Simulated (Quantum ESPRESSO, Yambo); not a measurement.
# LiTaO3 (R3c): G0W0 with Yambo, start to end, part 3 of 3

Aim: the G0W0 gap of LiTaO3 (R3c) on LDA, step by step.

Quantum ESPRESSO 7.5 and Yambo 5.3.0; LDA and many-body steps on it, plane waves. Known limits of the many-body steps: not at the basis limit; no spin-orbit coupling.

So far. Step 3 (Bands along the symmetry lines): The gap is 3.798 eV, +0.002 eV from the run before at this level. Step 4 (Empty states on the mesh, 4×4×4 mesh, 189 bands): On this mesh the gap is 3.817 eV.

## 5. Conversion and set-up

This step: Yambo 5.3.0; conversion and set-up on LDA, plane waves, norm-conserving pseudopotentials.

The states are converted to the many-body program's format and the q mesh is built.

Launch:

```console
$ (cd o/x.save; p2y > p2y.log; mv SAVE ../..); yambo > setup.log
```

What it wrote:

```text
 Yambo, version 5.3.0

 [02] CORE Variables Setup
 =========================

  [02.01] Unit cells
  ==================

  Cell kind             :  Unknown
  Atoms in the cell     :  Li  Ta  O
  number of Li atoms    :  2
  number of Ta atoms    :  2
  number of O  atoms    :   6

  List of atomic masses
  Mass of Li    :  6.940000
  Mass of Ta    :  180.9500
  Mass of O     :  15.99900

  List of atomic coordinates    : [cc]
  Li1       : -0.12442E-16  0.13452E-15   7.3137      order 1
  Li2       :  0.25789E-15 -0.17763E-15   20.337      order 2
  Ta1       : -0.11009E-18 -0.11270E-18  0.23441E-01  order 3
  Ta2       : -0.46891E-16 -0.12549E-15   13.046      order 4
  O1       :  -1.19033  -2.72694  10.50005  order 5
  O2       :   2.95676   0.33261  10.50005  order 6
  O3       :  -1.76643   2.39433  10.50005  order 7
  O4       :  -3.10339  -0.41727  14.84107  order 8
  O5       :   1.19033   2.89625  14.84107  order 9
  O6       :   1.91306  -2.47898  14.84107  order 10

  Alat factors          :  8.682032  8.682032  8.682032 [a.u.]
  Direct lattice volume :  713.2447 [a.u.]
  Direct lattice vectors:  A[ 1 ]  A[ 2 ]  A[ 3 ]
   A[ 1 ]:  0.560908  0.323841  1.000000  [iru]
   4.869824  2.811594  8.682032  [cc]
   A[ 2 ]: -0.560908  0.323841  1.000000  [iru]
  -4.869824  2.811594  8.682032  [cc]
   A[ 3 ]: -0.000000 -0.647681  1.000000  [iru]
  -0.000000 -5.623189  8.682032  [cc]

  Recip. lattice volume :  0.347777 [a.u.]
  Recip. lattice vectors:  B[ 1 ]  B[ 2 ]  B[ 3 ]
   B[ 1 ]:  0.891411  0.514656  0.333333  [iku]
   0.645114  0.372457  0.241233  [cc]
   B[ 2 ]: -0.891411  0.514656  0.333333  [iku]
  -0.645114  0.372457  0.241233  [cc]
   B[ 3 ]: -0.26000E-17  -1.0293      0.33333      [iku]
  -0.18816E-17 -0.74491      0.24123      [cc]

  [02.02] Symmetries
  ==================

  Inversion symmetry    : yes
  Spatial inversion     : no
  Inversion index       :   4
  K-space Time-reversal : yes
  Magnetic symmetries   : no
  Time-reversal derived K-space symmetries:   4   6
  Group table correct   : yes
  Symmetries units      :  [cc]

   [S 1]:   1.0000      0.17857E-16  0.23859E-16 -0.99603E-18   1.0000      0.68494E-17  0.44203E-17 -0.30033E-16   1.0000
   [S 2]: -0.50000      0.86603      0.23859E-16 -0.86603     -0.50000      0.68494E-17  0.38604E-16  0.49736E-16   1.0000
   [S 3]: -0.50000     -0.86603      0.23859E-16  0.86603     -0.50000      0.68494E-17 -0.38604E-16  0.67406E-16   1.0000
   [S*4]:  -1.0000     -0.17857E-16 -0.23859E-16  0.99603E-18  -1.0000     -0.68494E-17 -0.44203E-17  0.30033E-16  -1.0000
   [S*5]:  0.50000     -0.86603     -0.23859E-16  0.86603      0.50000     -0.68494E-17 -0.38604E-16 -0.49736E-16  -1.0000
   [S*6]:  0.50000      0.86603     -0.23859E-16 -0.86603      0.50000     -0.68494E-17  0.38604E-16 -0.67406E-16  -1.0000

  [02.03] Reciprocal space
  ========================

  nG shells         :   4049
[...]
K [12]         [rlu]:  0.250000 -0.500000 -0.250000
[...]
K [13]         [rlu]: -0.500000 -0.500000 -0.500000
         WF components:   7356
  K [14]         [rlu]: -0.25000      0.16689E-16  0.50000
         WF components:   7365

  [02.05] Energies & Occupations
  ==============================

  [X] === General ===
  [X] Electronic Temperature                        :  0.000000  0.000000 [eV K]
  [X] Bosonic    Temperature                        :  0.000000  0.000000 [eV K]
  [X] Finite Temperature mode                       : no
  [X] El. density                                   :  0.64338E+24 [cm-3]
  [X] Fermi Level                                   :  7.176938 [eV]

  [X] === Gaps and Widths ===
  [X] Conduction Band Min                           :  3.816912 [eV]
  [X] Valence Band Max                              :  0.000000 [eV]
  [X] Filled Bands                                  :   34
  [X] Empty Bands                                   :   35  189
  [X] Direct Gap                                    :  3.816912 [eV]
  [X] Direct Gap localized at k                     :  1
  [X] Indirect Gap                                  :  3.816912 [eV]
  [X] Indirect Gap between kpts                     :  1  1
  [X] Last valence band width                       :  0.296142 [eV]
  [X] 1st conduction band width                     :  1.376699 [eV]

  E @ K [ 1]:  [eV]
  -66.82710 -66.82254 -41.43875 -41.43551 -33.49479 -33.49479 -33.45924 -33.38299
[...]
occ @ K [ 1]
[...]
E @ K [ 2]:  [eV]
[...]
occ @ K [ 2]
[...]
E @ K [ 3]:  [eV]
[...]
occ @ K [ 3]
[...]
E @ K [ 8]:  [eV]
[...]
occ @ K [ 8]
[...]
E @ K [ 9]:  [eV]
[...]
occ @ K [ 9]
[...]
E @ K [10]:  [eV]
[...]
occ @ K [10]
[...]
E @ K [11]:  [eV]
[...]
occ @ K [11]
[...]
E @ K [12]:  [eV]
[...]
occ @ K [12]
[...]
E @ K [13]:  [eV]
[...]
occ @ K [13]
[...]
E @ K [14]:  [eV]
[...]
occ @ K [14]
[...]
0.000000  0.000000  0.000000  0.000000  0.000000  0.000000  0.000000  0.000000
   0.000000  0.000000  0.000000  0.000000  0.000000  0.000000  0.000000  0.000000

 [03] Transferred momenta grid and indexing
 ==========================================

 IBZ Q-points                                      :  14
 BZ  Q-points                                      :   64

 K/Q-points units:
 rlu = crystal or reduced units; cc = cartesian coordinates; iku = interal k-units

 Q [ 1]         [rlu]:  0.000000  0.000000  0.000000
 Q [ 2]         [rlu]: -0.10058E-16 -0.10058E-16  0.25000
 Q [ 3]         [rlu]:  0.20117E-16  0.20117E-16 -0.50000
[...]
Q [ 8]         [rlu]:  0.250000  0.250000  0.250000
 Q [ 9]         [rlu]:  0.250000  0.250000  0.500000
 Q [10]         [rlu]:  0.250000  0.250000 -0.250000
 Q [11]         [rlu]:  0.250000  0.500000  0.500000
 Q [12]         [rlu]:  0.250000  0.500000  0.750000
 Q [13]         [rlu]: -0.500000 -0.500000 -0.500000
 Q [14]         [rlu]: -0.25000      0.23868E-16 -0.50000

  [03.01] X indexes
  =================

   [03.01.01] Sigma indexes
   ========================

 [06] Game Over & Game summary
```

## 6. Screening and self-energy, 4×4×4 mesh, 189 bands, screening to 122.5 eV

G0W0 replaces the xc potential by the self-energy, built once from these orbitals. Only a window of levels is corrected, while the sums run over the empty bands that the input names.

This step: G0W0 on LDA, plane waves, norm-conserving pseudopotentials.

The input, gw1.in:

```
HF_and_locXC
gw0
dyson
ppa
em1d
rim_cut
RandQpts= 1000000
RandGvec= 1 RL
EXXRLvcs= 72 Ry
VXCRLvcs= 288 Ry
Chimod= "HARTREE"
% BndsRnXp
 1 | 189 |
%
NGsBlkXp= 9 Ry
% LongDrXp
 1 | 1 | 1 |
%
% GbndRnge
 1 | 189 |
%
DysSolver= "n"
ExtendOut
PPAPntXp= 27.21138 eV
% QPkrange
 1 | 1 | 33 | 36 |
%
```

Launch:

```console
$ OMP_NUM_THREADS=2 mpirun -n 2 yambo -F gw1.in -J gw1 -C gw1 > gw1.log
```

What it wrote:

```text
 Yambo, version 5.3.0

 [02] CORE Variables Setup
 =========================

  [... cell, symmetries and grids as in the set-up ...]

  [02.05] Energies & Occupations
  ==============================

  [X] === General ===
  [X] Electronic Temperature                        :  0.000000  0.000000 [eV K]
  [X] Bosonic    Temperature                        :  0.000000  0.000000 [eV K]
  [X] Finite Temperature mode                       : no
  [X] El. density                                   :  0.64338E+24 [cm-3]
  [X] Fermi Level                                   :  7.176938 [eV]

  [X] === Gaps and Widths ===
  [X] Conduction Band Min                           :  3.816912 [eV]
  [X] Valence Band Max                              :  0.000000 [eV]
  [X] Filled Bands                                  :   34
  [X] Empty Bands                                   :   35  189
  [X] Direct Gap                                    :  3.816912 [eV]
  [X] Direct Gap localized at k                     :  1
  [X] Indirect Gap                                  :  3.816912 [eV]
  [X] Indirect Gap between kpts                     :  1  1
  [X] Last valence band width                       :  0.296142 [eV]
  [X] 1st conduction band width                     :  1.376699 [eV]

 [03] Transferred momenta grid and indexing
 ==========================================

 IBZ Q-points                                      :  14
 BZ  Q-points                                      :   64

 K/Q-points units:
 rlu = crystal or reduced units; cc = cartesian coordinates; iku = interal k-units

 Q [ 1]         [rlu]:  0.000000  0.000000  0.000000
 Q [ 2]         [rlu]: -0.10058E-16 -0.10058E-16  0.25000
 Q [ 3]         [rlu]:  0.20117E-16  0.20117E-16 -0.50000
 Q [ 4]         [rlu]:  0.35394E-16  0.25000      0.25000
 Q [ 5]         [rlu]:  0.87154E-16  0.25000      0.50000
 Q [ 6]         [rlu]:  0.64481E-16  0.25000     -0.25000
 Q [ 7]         [rlu]: -0.70789E-16 -0.50000     -0.50000
 Q [ 8]         [rlu]:  0.250000  0.250000  0.250000
 Q [ 9]         [rlu]:  0.250000  0.250000  0.500000
 Q [10]         [rlu]:  0.250000  0.250000 -0.250000
 Q [11]         [rlu]:  0.250000  0.500000  0.500000
 Q [12]         [rlu]:  0.250000  0.500000  0.750000
 Q [13]         [rlu]: -0.500000 -0.500000 -0.500000
 Q [14]         [rlu]: -0.25000      0.23868E-16 -0.50000

 [04] Coloumb potential Random Integration (RIM)
 ===============================================

  [04.01] RIM initialization
  ==========================

  * Diagonal components only detected *

  8 x (sBL volume)        :  0.043472 [a.u.]
  sBZ random points       :  1000000
  Points outside the sBZ  :   8000799
  RL volume               :  0.347777 [a.u.]
  Integrated volume       :  0.347742 [a.u.]

  [04.02] RIM integrals
  =====================

  Gamma point sphere radius             :  0.063780 [a.u.]
  Points outside the sphere             :   799533
  [Int_sBZ(q=0) 1/q^2]*(Vol_sBZ)^(-1/3) =:  7.758392
                                 should be <:  7.795600

  Summary of Coulomb integrals for non-metallic bands |Q|[au] RIM/Bare

  Q [1] 0.100000E-4 0.995227 * Q [8] 0.180925 1.043573
  Q [2] 0.195750 1.071605 * Q [4] 0.221877 1.064234
  Q [9] 0.304753 1.024188 * Q [6] 0.322557 1.027528
  Q [11] 0.354413 1.017041 * Q [13] 0.361850 1.012235
  Q [5] 0.369834 1.019843 * Q [14] 0.369834 1.019140
  Q [10] 0.377308 1.019904 * Q [3] 0.391500 1.017298
  Q [7] 0.443754 1.013013 * Q [12] 0.484746 1.009754

 [05] Dipoles
 ============

  [05.01] Setup: observables and procedures
  =========================================

  [WARNING] [x,Vnl] slows the Dipoles computation. To neglect it rename the ns.kb_pp file

 [06] Dynamic Dielectric Matrix (PPA)
 ====================================

 [WR./gw1//ndb.pp]---------------------------------------------------------------
  Brillouin Zone Q/K grids (IBZ/BZ)                :   14   64   14   64
  RL vectors                                       :   8917 [WF]
  Coulomb cutoff potential                         : none
  Electronic Temperature                           :  0.000000 [K]
  Bosonic    Temperature                           :  0.000000 [K]
  PPA    diel. fun.  energies                      : Slater exchange(X)+Perdew & Wang(C)
  wavefunctions                                    : Slater exchange(X)+Perdew & Wang(C)
  Global Gauge                                     : length
  X matrix size                                    :   333
  X band range                                     :    1  189
  X e/h energy range                               : -1.000000 -1.000000 [eV]
  X Time ordering                                  : R
  X Hxc Kernel                                     : HARTREE
  X Drude frequency                                :  0.000000  0.000000
  X poles                                          :  100.0000 [o/o]
  RL vectors in the sum                            :   8917
  [r,Vnl] included                                 : yes
  Field direction                                  :  0.577350E-5  0.577350E-5  0.577350E-5
  BZ energy Double Grid                            : no
  BZ energy DbGd points                            : 0
  BZ Q point size factor                           : -1.000000
  X Optical Averaged directions                    : none

 [07] Local Exchange-Correlation + Non-Local Fock
 ================================================

 [VXC] Plane waves :   58865
 [EXS] Plane waves :   7337

 QP @ state[ 1 ] K range:  1  1
 QP @ state[ 1 ] b range:   33   36

 [xc] Functional : Slater exchange(X)+Perdew & Wang(C)
 [xc] LIBXC used to calculate xc functional
  PP Number of Atomic Species                      :  3
  NLCC RL compoments                               :   58865
  PP Number of Atomic Species                      :  3
  NLCC RL compoments                               :   58865

 [xc] E_xc :  -37.42643 [Ha]
      E_xc :  -74.85286 [Ry]

  Local XC kind (lXC) : Slater exchange(X)+Perdew & Wang(C)
  Non-Local XC kind (nlXC) : Hartree-Fock

  Corrections @ K [1] :  [eV]
 <33|nlXC|33> = -24.88038  0.57202E-18 <33|lXC|33> = -19.69424 -0.18882E-15
 <34|nlXC|34> = -24.88038  0.12963E-16 <34|lXC|34> = -19.69425  0.000000
 <35|nlXC|35> = -10.00367 -0.35235E-18 <35|lXC|35> = -15.96357 -0.18882E-15
 <36|nlXC|36> = -10.00367  0.59305E-18 <36|lXC|36> = -15.96357 -0.18882E-15

 [08] Dyson equation: Newton solver
 ==================================

  [08.01] G0W0 (W PPA)
  ====================

  [  GW  ] Bands range     :    1  189
  [GW/PPA] G damping       :  0.100000 [eV]

  QP @ state[ 1 ] K range:  1  1
  QP @ state[ 1 ] b range:   33   36

   Sc/G bands                                       :    1  189
   Sc/G damping                                     :  0.100000 ev
   Sc bands terminator                              : no
   Sx RL components                                 :   7337

   QP @ state[ 1 ] K range                          :  1  1
   QP @ state[ 1 ] b range                          :   33   36
   GF energies kind                                 : Slater exchange(X)+Perdew & Wang(C)
   GF WF`s kind                                     : Slater exchange(X)+Perdew & Wang(C)
   Xs energies kind                                 : Slater exchange(X)+Perdew & Wang(C)
   Xs WF`s kind                                     : Slater exchange(X)+Perdew & Wang(C)

 [11] Game Over & Game summary
```

This step gave:

```yaml
g0w0_gap_on_the_points_computed: 5.757 eV
starting_gap_on_the_mesh: 3.817 eV
k_of_the_valence_top: 0, 0, 0
k_of_the_conduction_bottom: 0, 0, 0
least_direct_g0w0_gap_on_the_computed_points: 5.757 eV
z_at_the_valence_top: 0.7800
z_at_the_conduction_bottom: 0.8259
```

The gap on the mesh goes from 3.82 eV to 5.76 eV, a correction of +1.94 eV. The start differs from the 3.80 eV found before because the two sample other k points.

Limits: finite bands, cutoff and mesh; no spin-orbit coupling. v1 is the top filled band, c1 the lowest empty one. The levels before and after the correction (eV, zero at the valence-band top of each column):

```csv
,conduction bottom,valence top
Kohn-Sham,3.82,0.00
G0W0,5.76,0.00
```

```csv
,level,energy (eV)
Kohn-Sham,Γ v2-v1,0.000
Kohn-Sham,Γ c1-c2,3.817
G0W0,Γ v2-v1,0.000
G0W0,Γ c1-c2,5.757
```

## 7. Where the time went

Times are wall times on the hardware named with each run, good to a factor of about two.

```csv
step,time,memory (GiB)
ground state,1.7 min,0.64
bands along the symmetry lines,28 s,0.41
empty states on the mesh,66 s,0.76
```

## 8. Results

```yaml
lda_gap: 3.80 eV, indirect (only 21 meV under the direct gap)
g0w0_gap_on_the_mesh: 5.76 eV
g0w0_gap_over_the_zone_rigid_shift: 5.74 eV
gw_settings: 4×4×4 mesh, 189 bands, screening to 122.5 eV, Godby-Needs plasmon pole
known_limits: not at the basis limit; no spin-orbit coupling
```

G0W0 moves the gap on the mesh from 3.82 eV to 5.76 eV (+1.94 eV), with Z of 0.78 and 0.83 at the edges. The mesh misses the band edges by 0.02 eV in all; a rigid shift gives 5.74 eV for the zone. Only 1 of the mesh's irreducible points was corrected, so a valley elsewhere could overtake. The dearest step here is «screening and self-energy». Bands and cutoff are finite, so the gap is not at the basis limit. The miss can reach some tenths of an eV and take either sign; the mesh is an error of its own. In the G0W0 run levels were corrected at 1 k point alone, so a gap called «on the mesh» is the least over those, and an edge elsewhere would be missed. The many-body steps are scalar-relativistic: spin-orbit coupling is not in them.

[Paths, hosts, dates, memory and timing lines, banners, echoed tables and standing remarks are left out of the program output.]

[Logs are printed without paths, hosts, clocks, repeated set-up lines and the standing remarks that a program may print on its own settings, such as how far it seeks lower states.]

[Runs of the session that timed out or met a known fault of the program may be left out.]

[Hosts, paths, dates, database ids (printed as entryN), source tags and the programs' standing remarks are cut or masked in the printed files.]
